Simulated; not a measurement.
# Charge state +1 of Ga_N in GaN (F-43m)

Aim: the structure, spin and electronic states of Ga_N in GaN (F-43m) with charge +1. The model is a cell of 54 host atoms with 1 N taken out and 1 Ga put in.

Main program and level: unnamed code; plane-wave PAW DFT, r2SCAN; relaxation and single points of a defect supercell at fixed charge in a uniform background.

**1. The starting structure**

The cell holds 54 atoms: 28 Ga and 26 N. Cell: a = 9.542 Å, b = 9.542 Å, c = 9.542 Å, α = 60.0°, β = 60.0°, γ = 60.0°. It derives from GaN (space group F-43m). Nearest the centre at fractional (0.417, 0.417, 0.417): Ga28 at 0.00 Å, Ga29 at 1.95 Å, Ga45 at 1.95 Å, Ga33 at 1.95 Å, Ga27 at 1.95 Å, N46 at 3.18 Å, N34 at 3.18 Å, N16 at 3.18 Å. The cell carries charge +1.

Structure file:

```xyz
54
Lattice="0.0000 6.7473 6.7473 6.7473 0.0000 6.7473 6.7473 6.7473 0.0000" Properties=species:S:1:pos:R:3 pbc="T T T"
Ga    0.0000    0.0000    0.0000
N     1.1245    1.1245    1.1245
Ga    2.2491    2.2491    0.0000
N     3.3736    3.3736    1.1245
Ga    4.4982    4.4982    0.0000
N     5.6227    5.6227    1.1245
Ga    2.2491    0.0000    2.2491
N     3.3736    1.1245    3.3736
Ga    4.4982    2.2491    2.2491
N     5.6227    3.3736    3.3736
Ga    6.7473    4.4982    2.2491
N     7.8718    5.6227    3.3736
Ga    4.4982    0.0000    4.4982
N     5.6227    1.1245    5.6227
Ga    6.7473    2.2491    4.4982
N     7.8718    3.3736    5.6227
Ga    8.9964    4.4982    4.4982
N    10.1209    5.6227    5.6227
Ga    0.0000    2.2491    2.2491
N     1.1245    3.3736    3.3736
Ga    2.2491    4.4982    2.2491
N     3.3736    5.6227    3.3736
Ga    4.4982    6.7473    2.2491
N     5.6227    7.8718    3.3736
Ga    2.2491    2.2491    4.4982
N     3.3736    3.3736    5.6227
Ga    4.4982    4.4982    4.4982
Ga    5.6227    5.6227    5.6227
Ga    6.7473    6.7473    4.4982
N     7.8718    7.8718    5.6227
Ga    4.4982    2.2491    6.7473
N     5.6227    3.3736    7.8718
Ga    6.7473    4.4982    6.7473
N     7.8718    5.6227    7.8718
Ga    8.9964    6.7473    6.7473
N    10.1209    7.8718    7.8718
Ga    0.0000    4.4982    4.4982
N     1.1245    5.6227    5.6227
Ga    2.2491    6.7473    4.4982
N     3.3736    7.8718    5.6227
Ga    4.4982    8.9964    4.4982
N     5.6227   10.1209    5.6227
Ga    2.2491    4.4982    6.7473
N     3.3736    5.6227    7.8718
Ga    4.4982    6.7473    6.7473
N     5.6227    7.8718    7.8718
Ga    6.7473    8.9964    6.7473
N     7.8718   10.1209    7.8718
Ga    4.4982    4.4982    8.9964
N     5.6227    5.6227   10.1209
Ga    6.7473    6.7473    8.9964
N     7.8718    7.8718   10.1209
Ga    8.9964    8.9964    8.9964
N    10.1209   10.1209   10.1209
```

Known beforehand: the electronic dielectric constant, 6.00, and the static one, 10.56, computed on the host (DFPT, PBEsol, on the r2SCAN cell), and a cell off the functional's own equilibrium shifts the ionic part.

The cell's shortest repeat is 9.5 Å.

The total moment is held at 1 μB.

**2. Relaxation, r2SCAN**

Random displacements of about 0.05 Å break the site symmetry at the start, so that the relaxation can reach a distorted minimum if there is one. Forces are taken on a 2×2×2 shifted mesh. The cell holds 1 electron fewer than the neutral one, with a uniform background that keeps it neutral on the whole. The electron count is odd, so at least one spin is unpaired; this run locks the moment at 1 μB.

Input file qp1_M1.relax/input.yaml:

```yaml
crystal:
  lattice:
    - [0.0, 2.24909694, 2.24909694]
    - [2.24909694, 0.0, 2.24909694]
    - [2.24909694, 2.24909694, 0.0]
  atoms:
    - { symbol: Ga, position: [0.0, 0.0, 0.0] }
    - { symbol: "N", position: [0.25, 0.25, 0.25] }
  supercell: [3, 3, 3]
  defects: [{ substitution: { at: 27, symbol: Ga } }]
total_charge: 1
basis:
  ecutwfc: 500
  xc_grid: 2
hamiltonian:
  xc: r2scan
  pseudopotentials: { kind: paw, paw: { folder: soft_1 } }
kpoints:
  mp_grid: { grid: [2, 2, 2], shift: [0.5, 0.5, 0.5] }
magnetization:
  spin_polarized: true
  initial_magnetization: 1
  spin_locking: { lock_magnetization: hard }
scf:
  occupations: { method: fixed }
  max_iter: 60
output:
  forces: true
  charged_corrections: { epsilon: 6.0, static_epsilon: 10.56 }
relax:
  f_tol: 0.02
  max_steps: 80
  random_displacement: { amplitude: 0.05, seed: 7266 }
checkpoint:
  write: "../qp1_M1.relax.run"
  compress: false
  write_wavefunctions: true
  write_every: 100000
```

Started as:

```
$ dft run input.yaml --threads 4 --pin off --max-ram 15073MiB --backend cpu --events-out ev --progress --plain --runs-dir out
```

Numbers of over 12 decimals in the logs are rounded to 6 here.

What it wrote:

```text
[... repeated set-up lines and file paths are left out, and long positions are rounded to six places ...]
Warning: This run holds its total moment fixed (magnetization.spin_locking.lock_magnetization: hard) and mixes its density by anderson or broyden (scf.mixing.algorithm, typed or taken by auto). [...]
Engine: dft, aarch64-unknown-linux-gnu
Pseudopotentials: kind: paw
Pseudopotential: Ga, paw, valence charge 13, recommended cutoff 500 eV (meta_gga), soft_1/Ga.paw
Pseudopotential: N, paw, valence charge 5, recommended cutoff 500 eV (meta_gga), soft_1/N.paw
Functional definition: r2SCAN
  parameter k0 = 0.174
  parameter k1 = 0.065
  parameter a1 = 4.9479
  exchange = r2scan_x(k0 = k0, k1 = k1, a1 = a1)
  correlation = r2scan_c
Crystal: 54 atoms, lattice volume = 614.353 Å³
Basis set: ecut = 500 eV, 15593 PW (Γ), exchange–correlation on 144×144×144 points (8 copies of the dense FFT grid, shifted against one another)
Bands: 301, of which v1, the nominal top of the filled ones, is band 247 counted from 1 (246 counted from 0)
Symmetry: 1 space group operations
k-points: 4 of 8 (time reversal used)
Non-local potential: Ga, projectors of the file, l = 0: 2, l = 1: 2, l = 2: 3, l = 3: 1
Non-local potential: N, projectors of the file, l = 0: 2, l = 1: 2, l = 2: 1
PAW form: soft (Blöchl's): semilocal exchange-correlation on the pseudo side does not see the compensation charge
PAW frozen core: Ga, regenerated for the run's functional (the file was generated under x = pbe(κ = 0.804, μ = 0.219515), c = pbe(β = 0.066725))
PAW frozen core: N, regenerated for the run's functional (the file was generated under x = pbe(κ = 0.804, μ = 0.219515), c = pbe(β = 0.066725))
PAW one-centre angular grid: Ga, 590 points (default); XC on 160 Gauss nodes
PAW one-centre angular grid: N, 302 points (default); XC on 160 Gauss nodes
Initial density: superposition of atomic densities (chi_scale 0.1, normalization cell, long waves kept (reshape's long-wave potential 0.44 eV rms))
Starting moments: Σ|m| = 1 μB on 54 of 54 sites
Initial wavefunctions: pseudopotential atomic-orbital guess
Functional: x = r2scan, c = r2scan; τ floored in thin density (d = 2e-4 eV/Å³)
SCF iter   1: F=—  HF=-116179.850753 eV  |F-HF|=—  |Δ(HF+E_count)|=         —  Δρ=5.74e-2 (↑5.66e-2 ↓5.74e-2)  dr2=7.38e1  dr2_τ=1.58e0  dr2_m=2.66e-2  M=1.000 μB ∫|m|=1.019 μB  β_m=1.20  ethr=3.10e-3  ⟨swp⟩=4.2  Hψ=6441  notcnv=0  defer=408
preconditioner: auto → Resta (q_TF=auto, 2.630 Å⁻¹)  ε∞=4.4  [insulator: Δε(μ)=0.064 eV  Ē_g=18.172 eV  n_scr=168 (ndim 8)  ℏωp=33.3 eV  f_vac=0.000  ε∞_Penn≈4.4]
spin=Collinear: Resta preconditioning applied to the charge; magnetization (m = ρ↑ − ρ↓) channel mixes plain (no charge-response kernel on spin).
SCF iter   2: F=—  HF=-116168.005041 eV  |F-HF|=—  |Δ(HF+E_count)|=    1.18e1  Δρ=3.76e-2 (↑3.76e-2 ↓3.72e-2)  dr2=2.74e1  dr2_τ=7.17e-2  dr2_m=2.18e-2  M=1.000 μB ∫|m|=1.227 μB  β_m=1.20  ethr=3.10e-3  ⟨swp⟩=2.0  Hψ=3966  notcnv=0  defer=406  κ⁻¹=1.0e0(r=1)
SCF iter   3: F=—  HF=-116165.024269 eV  |F-HF|=—  |Δ(HF+E_count)|=    2.98e0  Δρ=1.64e-2 (↑1.58e-2 ↓1.64e-2)  dr2=3.98e0  dr2_τ=2.73e-2  dr2_m=1.75e-2  M=1.000 μB ∫|m|=1.271 μB  β_m=1.20  ethr=3.10e-3  ⟨swp⟩=2.5  Hψ=3939  notcnv=0  defer=417  κ⁻¹=8.6e-2(r=2)
SCF iter   4: F=—  HF=-116164.843565 eV  |F-HF|=—  |Δ(HF+E_count)|=   1.81e-1  Δρ=8.80e-3 (↑8.80e-3 ↓8.71e-3)  dr2=1.12e0  dr2_τ=1.13e-2  dr2_m=1.32e-3  M=1.000 μB ∫|m|=1.191 μB  β_m=1.20  ethr=8.07e-4  ⟨swp⟩=2.0  Hψ=2679  notcnv=0  defer=415  κ⁻¹=1.1e-2(r=3)
SCF iter   5: F=—  HF=-116164.799240 eV  |F-HF|=—  |Δ(HF+E_count)|=   4.43e-2  Δρ=2.58e-3 (↑2.58e-3 ↓2.47e-3)  dr2=1.38e-1  dr2_τ=9.57e-4  dr2_m=1.98e-3  M=1.000 μB ∫|m|=1.161 μB  β_m=1.20  ethr=2.27e-4  ⟨swp⟩=2.0  Hψ=3990  notcnv=0  defer=419  κ⁻¹=2.0e-3(r=4)
SCF iter   6: F=—  HF=-116164.830185 eV  |F-HF|=—  |Δ(HF+E_count)|=   3.09e-2  Δρ=1.84e-3 (↑1.70e-3 ↓1.84e-3)  dr2=6.13e-2  dr2_τ=2.77e-4  dr2_m=3.38e-4  M=1.000 μB ∫|m|=1.158 μB  β_m=1.20  ethr=2.80e-5  ⟨swp⟩=2.0  Hψ=2502  notcnv=0  defer=420  κ⁻¹=4.9e-4(r=5)
SCF iter   7: F=—  HF=-116164.852099 eV  |F-HF|=—  |Δ(HF+E_count)|=   2.19e-2  Δρ=9.14e-4 (↑9.14e-4 ↓8.20e-4)  dr2=9.16e-3  dr2_τ=5.16e-5  dr2_m=1.83e-4  M=1.000 μB ∫|m|=1.175 μB  β_m=1.20  ethr=1.24e-5  ⟨swp⟩=2.8  Hψ=3996  notcnv=0  defer=420  κ⁻¹=1.3e-4(r=6)
SCF iter   8: F=—  HF=-116164.855392 eV  |F-HF|=—  |Δ(HF+E_count)|=   3.29e-3  Δρ=5.25e-4 (↑5.11e-4 ↓5.25e-4)  dr2=3.44e-3  dr2_τ=1.23e-5  dr2_m=1.53e-5  M=1.000 μB ∫|m|=1.170 μB  β_m=1.20  ethr=1.86e-6  ⟨swp⟩=2.0  Hψ=3421  notcnv=0  defer=420  κ⁻¹=3.4e-5(r=7)
SCF iter   9: F=—  HF=-116164.855907 eV  |F-HF|=—  |Δ(HF+E_count)|=   5.15e-4  Δρ=1.75e-4 (↑1.69e-4 ↓1.75e-4)  dr2=3.32e-4  dr2_τ=2.99e-6  dr2_m=1.19e-5  M=1.000 μB ∫|m|=1.170 μB  β_m=1.20  ethr=6.98e-7  ⟨swp⟩=2.0  Hψ=3990  notcnv=0  defer=420  κ⁻¹=7.8e-6(r=8)
SCF iter  10: F=—  HF=-116164.856002 eV  |F-HF|=—  |Δ(HF+E_count)|=   9.57e-5  Δρ=6.16e-5 (↑6.11e-5 ↓6.16e-5)  dr2=3.77e-5  dr2_τ=4.04e-7  dr2_m=1.69e-6  M=1.000 μB ∫|m|=1.173 μB  β_m=1.20  ethr=6.74e-8  ⟨swp⟩=2.0  Hψ=4056  notcnv=0  defer=420  κ⁻¹=3.1e-6(r=8)
SCF iter  11: F=—  HF=-116164.856065 eV  |F-HF|=—  |Δ(HF+E_count)|=   6.24e-5  Δρ=4.46e-5 (↑4.40e-5 ↓4.46e-5)  dr2=1.76e-5  dr2_τ=1.64e-7  dr2_m=9.51e-7  M=1.000 μB ∫|m|=1.174 μB  β_m=1.20  ethr=2.03e-9  ⟨swp⟩=4.0  Hψ=8271  notcnv=0  κ⁻¹=2.3e-6(r=8)
SCF iter  12: F=—  HF=-116164.856109 eV  |F-HF|=—  |Δ(HF+E_count)|=   4.46e-5  Δρ=2.48e-5 (↑2.44e-5 ↓2.48e-5)  dr2=7.21e-6  dr2_τ=6.67e-8  dr2_m=5.97e-7  M=1.000 μB ∫|m|=1.175 μB  β_m=1.20  ethr=2.03e-9  ⟨swp⟩=4.0  Hψ=7028  notcnv=0  κ⁻¹=1.4e-6(r=8)
SCF iter  13: F=—  HF=-116164.856123 eV  |F-HF|=—  |Δ(HF+E_count)|=   1.36e-5  Δρ=1.20e-5 (↑1.20e-5 ↓1.15e-5)  dr2=2.44e-6  dr2_τ=1.82e-8  dr2_m=2.45e-7  M=1.000 μB ∫|m|=1.176 μB  β_m=1.20  ethr=1.46e-9  ⟨swp⟩=4.0  Hψ=7028  notcnv=0  κ⁻¹=6.5e-6(r=8)
SCF iter  14: F=—  HF=-116164.856125 eV  |F-HF|=—  |Δ(HF+E_count)|=   2.47e-6  Δρ=8.59e-6 (↑8.59e-6 ↓7.99e-6)  dr2=1.22e-6  dr2_τ=8.60e-9  dr2_m=1.10e-7  M=1.000 μB ∫|m|=1.177 μB  β_m=1.20  ethr=4.94e-10  ⟨swp⟩=3.5  Hψ=6386  notcnv=0  κ⁻¹=4.5e-6(r=8)
SCF iter  15: F=-116164.856127 eV  HF=-116164.856127 eV  |F-HF|=6.05e-8  |Δ(HF+E_count)|=   2.06e-6  Δρ=4.86e-6 (↑4.75e-6 ↓4.86e-6)  dr2=4.56e-7  dr2_τ=2.51e-9  dr2_m=2.67e-8  M=1.000 μB ∫|m|=1.178 μB  ethr=2.47e-10  ⟨swp⟩=3.6  Hψ=6388  notcnv=0
SCF 1 converged in 15 iterations: F = -116164.856127 eV  dr2 = 4.56e-7
  greatest PAW one-centre occupation: 0.995 electrons in one spin orbital (limit 2), on the Ga atom at site 26 (counted from 0), in its partial waves of l = 2
[...]
SCF iter   2: F=—  HF=-116171.321899 eV  |F-HF|=—  |Δ(HF+E_count)|=   3.83e-4  Δρ=1.61e-4 (↑1.61e-4 ↓1.59e-4)  dr2=2.26e-4  dr2_τ=4.90e-7  dr2_m=2.61e-7  M=1.000 μB ∫|m|=2.060 μB  β_m=1.20  ethr=9.65e-8  ⟨swp⟩=2.0  Hψ=4613  notcnv=0  defer=399  κ⁻¹=1.0e0(r=1)
SCF iter   3: F=—  HF=-116171.321882 eV  |F-HF|=—  |Δ(HF+E_count)|=   1.69e-5  Δρ=8.18e-5 (↑8.05e-5 ↓8.18e-5)  dr2=6.01e-5  dr2_τ=2.92e-7  dr2_m=1.43e-7  M=1.000 μB ∫|m|=2.060 μB  β_m=1.20  ethr=4.58e-8  ⟨swp⟩=2.0  Hψ=3720  notcnv=0  defer=396  κ⁻¹=1.4e-1(r=2)
SCF iter   4: F=—  HF=-116171.321871 eV  |F-HF|=—  |Δ(HF+E_count)|=   1.05e-5  Δρ=2.13e-5 (↑2.13e-5 ↓2.06e-5)  dr2=8.52e-6  dr2_τ=5.86e-8  dr2_m=3.10e-8  M=1.000 μB ∫|m|=2.060 μB  β_m=1.20  ethr=1.22e-8  ⟨swp⟩=2.0  Hψ=3895  notcnv=0  defer=396  κ⁻¹=7.8e-3(r=3)
SCF iter   5: F=—  HF=-116171.321875 eV  |F-HF|=—  |Δ(HF+E_count)|=   3.74e-6  Δρ=1.11e-5 (↑1.11e-5 ↓1.04e-5)  dr2=2.43e-6  dr2_τ=9.12e-9  dr2_m=1.42e-8  M=1.000 μB ∫|m|=2.060 μB  β_m=1.20  ethr=1.73e-9  ⟨swp⟩=2.0  Hψ=3916  notcnv=0  defer=396  κ⁻¹=1.5e-3(r=4)
SCF iter   6: F=—  HF=-116171.321876 eV  |F-HF|=—  |Δ(HF+E_count)|=   6.95e-7  Δρ=7.20e-6 (↑6.52e-6 ↓7.20e-6)  dr2=9.03e-7  dr2_τ=3.45e-9  dr2_m=7.14e-9  M=1.000 μB ∫|m|=2.060 μB  β_m=1.20  ethr=4.94e-10  ⟨swp⟩=2.0  Hψ=2656  notcnv=0  defer=396  κ⁻¹=6.5e-4(r=5)
SCF iter   7: F=—  HF=-116171.321876 eV  |F-HF|=—  |Δ(HF+E_count)|=   3.00e-8  Δρ=1.42e-6 (↑1.37e-6 ↓1.42e-6)  dr2=3.02e-8  dr2_τ=2.82e-10  dr2_m=2.03e-9  M=1.000 μB ∫|m|=2.060 μB  β_m=1.20  ethr=2.03e-11  ⟨swp⟩=2.0  Hψ=7721  notcnv=0  κ⁻¹=9.0e-5(r=6)
SCF iter   8: F=-116171.321876 eV  HF=-116171.321876 eV  |F-HF|=4.72e-8  |Δ(HF+E_count)|=   3.18e-8  Δρ=9.35e-7 (↑9.35e-7 ↓9.22e-7)  dr2=1.23e-8  dr2_τ=8.84e-11  dr2_m=1.16e-10  M=1.000 μB ∫|m|=2.060 μB  ethr=6.13e-12  ⟨swp⟩=3.0  Hψ=5056  notcnv=0
SCF 8 converged in 8 iterations: F = -116171.321876 eV  dr2 = 1.23e-8
relax step   8: F+E_penalty+E_count = -116171.32187578 eV  Δ(F+E_penalty+E_count) = -3.961e-4 eV  max|allowed force component| = 6.108e-3 eV/Å  Δτ_max = 0.0039 Å  (8 SCF iters, accepted)
NSCF: frozen V_eff on 4 k-points
the band table was solved once a step of the walk had ended and its energy, with any forces and stress, was formed, with the checks that follow a solve (9281 applications of the Hamiltonian). They found nothing against the state; [...]
iter 1 solved again at ethr=2.50e-12 eV; its pass at ethr=3.10e-3 eV (dr2=1.23e-8 eV) is discarded
SCF iter   1: F=—  HF=-116171.321876 eV  |F-HF|=—  |Δ(HF+E_count)|=         —  Δρ=9.36e-7 (↑9.36e-7 ↓9.23e-7)  dr2=1.23e-8  dr2_τ=8.86e-11  dr2_m=1.16e-10  M=1.000 μB ∫|m|=2.060 μB  β_m=1.20  ethr=2.50e-12  ⟨swp⟩=2.6  Hψ=8499  notcnv=0
SCF iter   2: F=-116171.321876 eV  HF=-116171.321876 eV  |F-HF|=2.60e-8  |Δ(HF+E_count)|=   2.56e-8  Δρ=7.45e-7 (↑7.27e-7 ↓7.45e-7)  dr2=7.73e-9  dr2_τ=4.79e-11  dr2_m=5.39e-11  M=1.000 μB ∫|m|=2.060 μB  ethr=2.50e-12  ⟨swp⟩=2.6  Hψ=4737  notcnv=0
SCF 9 converged in 2 iterations: F = -116171.321876 eV  dr2 = 7.73e-9
NSCF: frozen V_eff on 4 k-points
the band table was solved once a step of the walk had ended and its energy, with any forces and stress, was formed, with the checks that follow a solve (7106 applications of the Hamiltonian). They found nothing against the state; [...]
SCF converged after 2 iterations
Stability not checked: this state was not tested for a lower state beside it, because the mixer in use, unlike msr1, does not test its closes by its own steps (another_mixer; see scf.mixing.algorithm and scf.lower_state_search)
Magnetization: 1.0000 μB (247.0000 up, 246.0000 down)
Absolute magnetization: 2.0855 μB (∫|ρ↑−ρ↓|, with the PAW one-centre terms)
Spin contamination: 0.6758 ħ² per cell (⟨S²⟩ above its minimum at these occupations)
Per-site moments (μB) at R_I (Å): [(-1.897073120216725e-5, 0.802757), (-0.000183353, 0.801053), (-0.000715252, 0.791061), [... 51 left out ...]
Free energy (F): -116171.321876 eV
Harris-Foulkes:  -116171.321876 eV  (|F-HF|=2.60e-8)
Internal energy: -116171.321876 eV  (E = F + TS)
E sigma→0 (E₀):  -116171.321876 eV
Fermi energy:    11.159196 (↑ 11.150290, ↓ 11.159196) eV
--- Per-component energies (eV) ---
  E_band       = -350.276685
  E_kinetic    = 6483.949850
  E_local      = -38998.961109  (includes V_loc(G=0)·N_el)
  E_nonlocal   = -1568.060674
  E_hartree    = 24928.675938
  E_xc         = -3127.828254
  E_vxc        = -3757.005943  (∫ρ·V_xc dr)
  E_paw        = -59674.799699  (= ΣΔE_a)
  E_vpaw       = -12572.462076  (= ΣTr[D̂ρ^β])
  E_aug_tail   = 0.000581  (compensation charges beyond the density's cutoff)
  E_vtau       = 204.910761  (kinetic-family band-sum trace: ∫τ·v_τ [+ j·A + Jᵃ·Aᵃ] dr)
  E_ewald      = -44195.243995
  E_core_change = -19.054514  (= ΣΔE_core)
  E_smearing   = -0.000000  (= −TS)
  E_closure    = -0.000000  (closes the sum)
  E_deformation_potential = 18.400016  (in the stress; not in F)
  Σ components = -116171.321876   (vs F -116171.321876, Δ=0.00e0)
--- Forces (eV/Å), atoms counted from 1 ---
  atom   1  Ga     0.00001732    -0.00049825     0.00015871
  atom   2  N     -0.00022195    -0.00055969     0.00072876
  [... 9 atoms left out ...]
  atom  12  N     -0.00164415     0.00153271     0.00197948
  [... 3 atoms left out ...]
  atom  16  N      0.00078913    -0.00034186    -0.00083776
  [... 10 atoms left out ...]
  atom  27  Ga     0.00213457     0.00542599     0.00048031
  atom  28  Ga    -0.00480681    -0.00298705    -0.00503083
  atom  29  Ga     0.00225340     0.00395494    -0.00613843
  atom  30  N     -0.00189680    -0.00139070    -0.00062052
  [... 2 atoms left out ...]
  atom  33  Ga     0.00103175     0.00049365     0.00355680
  atom  34  N     -0.00093479    -0.00008417    -0.00151990
  [... 10 atoms left out ...]
  atom  45  Ga    -0.00216713     0.00301787     0.00305171
  atom  46  N     -0.00038479    -0.00043052    -0.00090088
  [... 8 atoms left out ...]
  max |Σ_I F_I| component: 6.62e-3 eV/Å
--- Charged-cell corrections in eV (Makov–Payne, q = +1.000 e, ε = 10.560) ---
  F (periodic)     = -116171.321876  (uncorrected; the corrections below are reported, never added to it)
  E_corr1          = +0.231646  (monopole, q²α_M/2εL)
  F Makov-Payne    = -116171.090230  (F + E_corr1; no measured alignment; for a localised charge, not one spread in a band: unchecked)
  no potential alignment in this run, which stands beside a crystal: run the host's input off dft write-host-input, and read the two finished runs by dft place-levels (neither reads a slab, a wire or a sheet, whose cell leaves a vacuum)
--- Band table (eV; the first three rows and the last of 8) ---
  k-point 0 ↑: bands = ["-7.1435", "-6.6919", "-6.5454", "-6.5300", [... 293 left out ...] "19.3116", "19.3851", "19.4256", "19.7398"]
  k-point 1 ↑: bands = ["-6.9676", "-6.8088", "-6.6670", "-6.6010", [... 293 left out ...] "19.0421", "19.0680", "19.2392", "19.4037"]
  [... further k-points left out ...]
--- Relaxed structure (8 steps of the walk, 8 accepted, 0 SCFs on fresh bases) ---
  F+E_penalty+E_count = -116171.32187578 eV   max|allowed force component| = 6.108e-3 eV/Å
  atoms:
    - { symbol: Ga, position: [-0.000473, 0.000769, 0.000291] }
    - { symbol: N, position: [0.082897, 0.084457, 0.084006] }
    [... 9 atoms left out ...]
    - { symbol: N, position: [0.077043, 0.418392, 0.755074] }
    [... 3 atoms left out ...]
    - { symbol: N, position: [0.076994, 0.755581, 0.417904] }
    [... 10 atoms left out ...]
    - { symbol: Ga, position: [0.320105, 0.320607, 0.319988] }
    - { symbol: Ga, position: [0.414838, 0.418297, 0.417659] }
    - { symbol: Ga, position: [0.320479, 0.319821, 0.707817] }
    - { symbol: N, position: [0.417464, 0.418476, 0.755297] }
    [... 2 atoms left out ...]
    - { symbol: Ga, position: [0.320359, 0.708439, 0.319252] }
    - { symbol: N, position: [0.417429, 0.755812, 0.417931] }
    [... 10 atoms left out ...]
    - { symbol: Ga, position: [0.707175, 0.321055, 0.320589] }
    - { symbol: N, position: [0.754170, 0.418825, 0.418314] }
    [... 8 atoms left out ...]
```

Run time: 20 min. Hardware: 4 threads of Arm Neoverse V1, shared host; peak memory 6.2 GiB; 79 min of CPU time.

The steps of the relaxation:

| step | energy less that of the first step (eV) | largest force component (eV/Å) |
| --- | --- | --- |
| 1 | 0.0000 | 7.0915 |
| 2 | -5.1648 | 2.5590 |
| 3 | -6.3998 | 0.5078 |
| 4 | -6.4469 | 0.4038 |
| 5 | -6.4643 | 0.1014 |
| 6 | -6.4646 | 0.0574 |
| 7 | -6.4654 | 0.0302 |
| 8 | -6.4657 | 0.0061 |

The atoms that moved most (Å, from the sites as typed, ahead of the random displacement, the mean shift of all atoms taken out):

| atom | dx | dy | dz | length |
| --- | --- | --- | --- | --- |
| Ga33 | 0.177 | -0.184 | 0.189 | 0.318 |
| Ga45 | -0.179 | 0.185 | 0.185 | 0.317 |
| Ga29 | 0.176 | 0.189 | -0.183 | 0.317 |
| Ga27 | -0.186 | -0.181 | -0.180 | 0.316 |
| N32 | -0.015 | -0.043 | 0.042 | 0.062 |
| N24 | -0.015 | 0.042 | -0.043 | 0.062 |
| N26 | -0.039 | -0.040 | 0.013 | 0.058 |
| N22 | -0.039 | 0.012 | -0.040 | 0.057 |

The largest force component ends at 0.0061 eV/Å, within the tolerance of 0.02 eV/Å. The energy fell by 6.47 eV, counted from the randomly displaced start.

Neighbours of Ga28 at the end:

| atom | distance (Å) |
| --- | --- |
| Ga27 | 2.260 |
| Ga33 | 2.261 |
| Ga29 | 2.261 |
| Ga45 | 2.278 |
| N16 | 3.221 |
| N12 | 3.221 |
| N10 | 3.222 |
| N34 | 3.234 |
| N30 | 3.235 |
| N26 | 3.237 |
| N22 | 3.238 |
| N44 | 3.238 |
| N40 | 3.239 |
| N32 | 3.240 |
| N24 | 3.241 |
| N46 | 3.244 |

[end of part 1 of 2]

[Logs are printed without paths, hosts, clocks, repeated set-up lines and the standing remarks that a program may print on its own settings, such as how far it seeks lower states.]

[Hosts, paths, dates, database ids (printed as entryN), source tags and the programs' standing remarks are cut or masked in the printed files.]

[A defect's name tells the site on which it was built; relaxed atoms can leave that site.]

[For some hosts the program warned that the k-mesh of the response run may be too coarse for force constants and the static dielectric constant; such warnings are not shown here.]
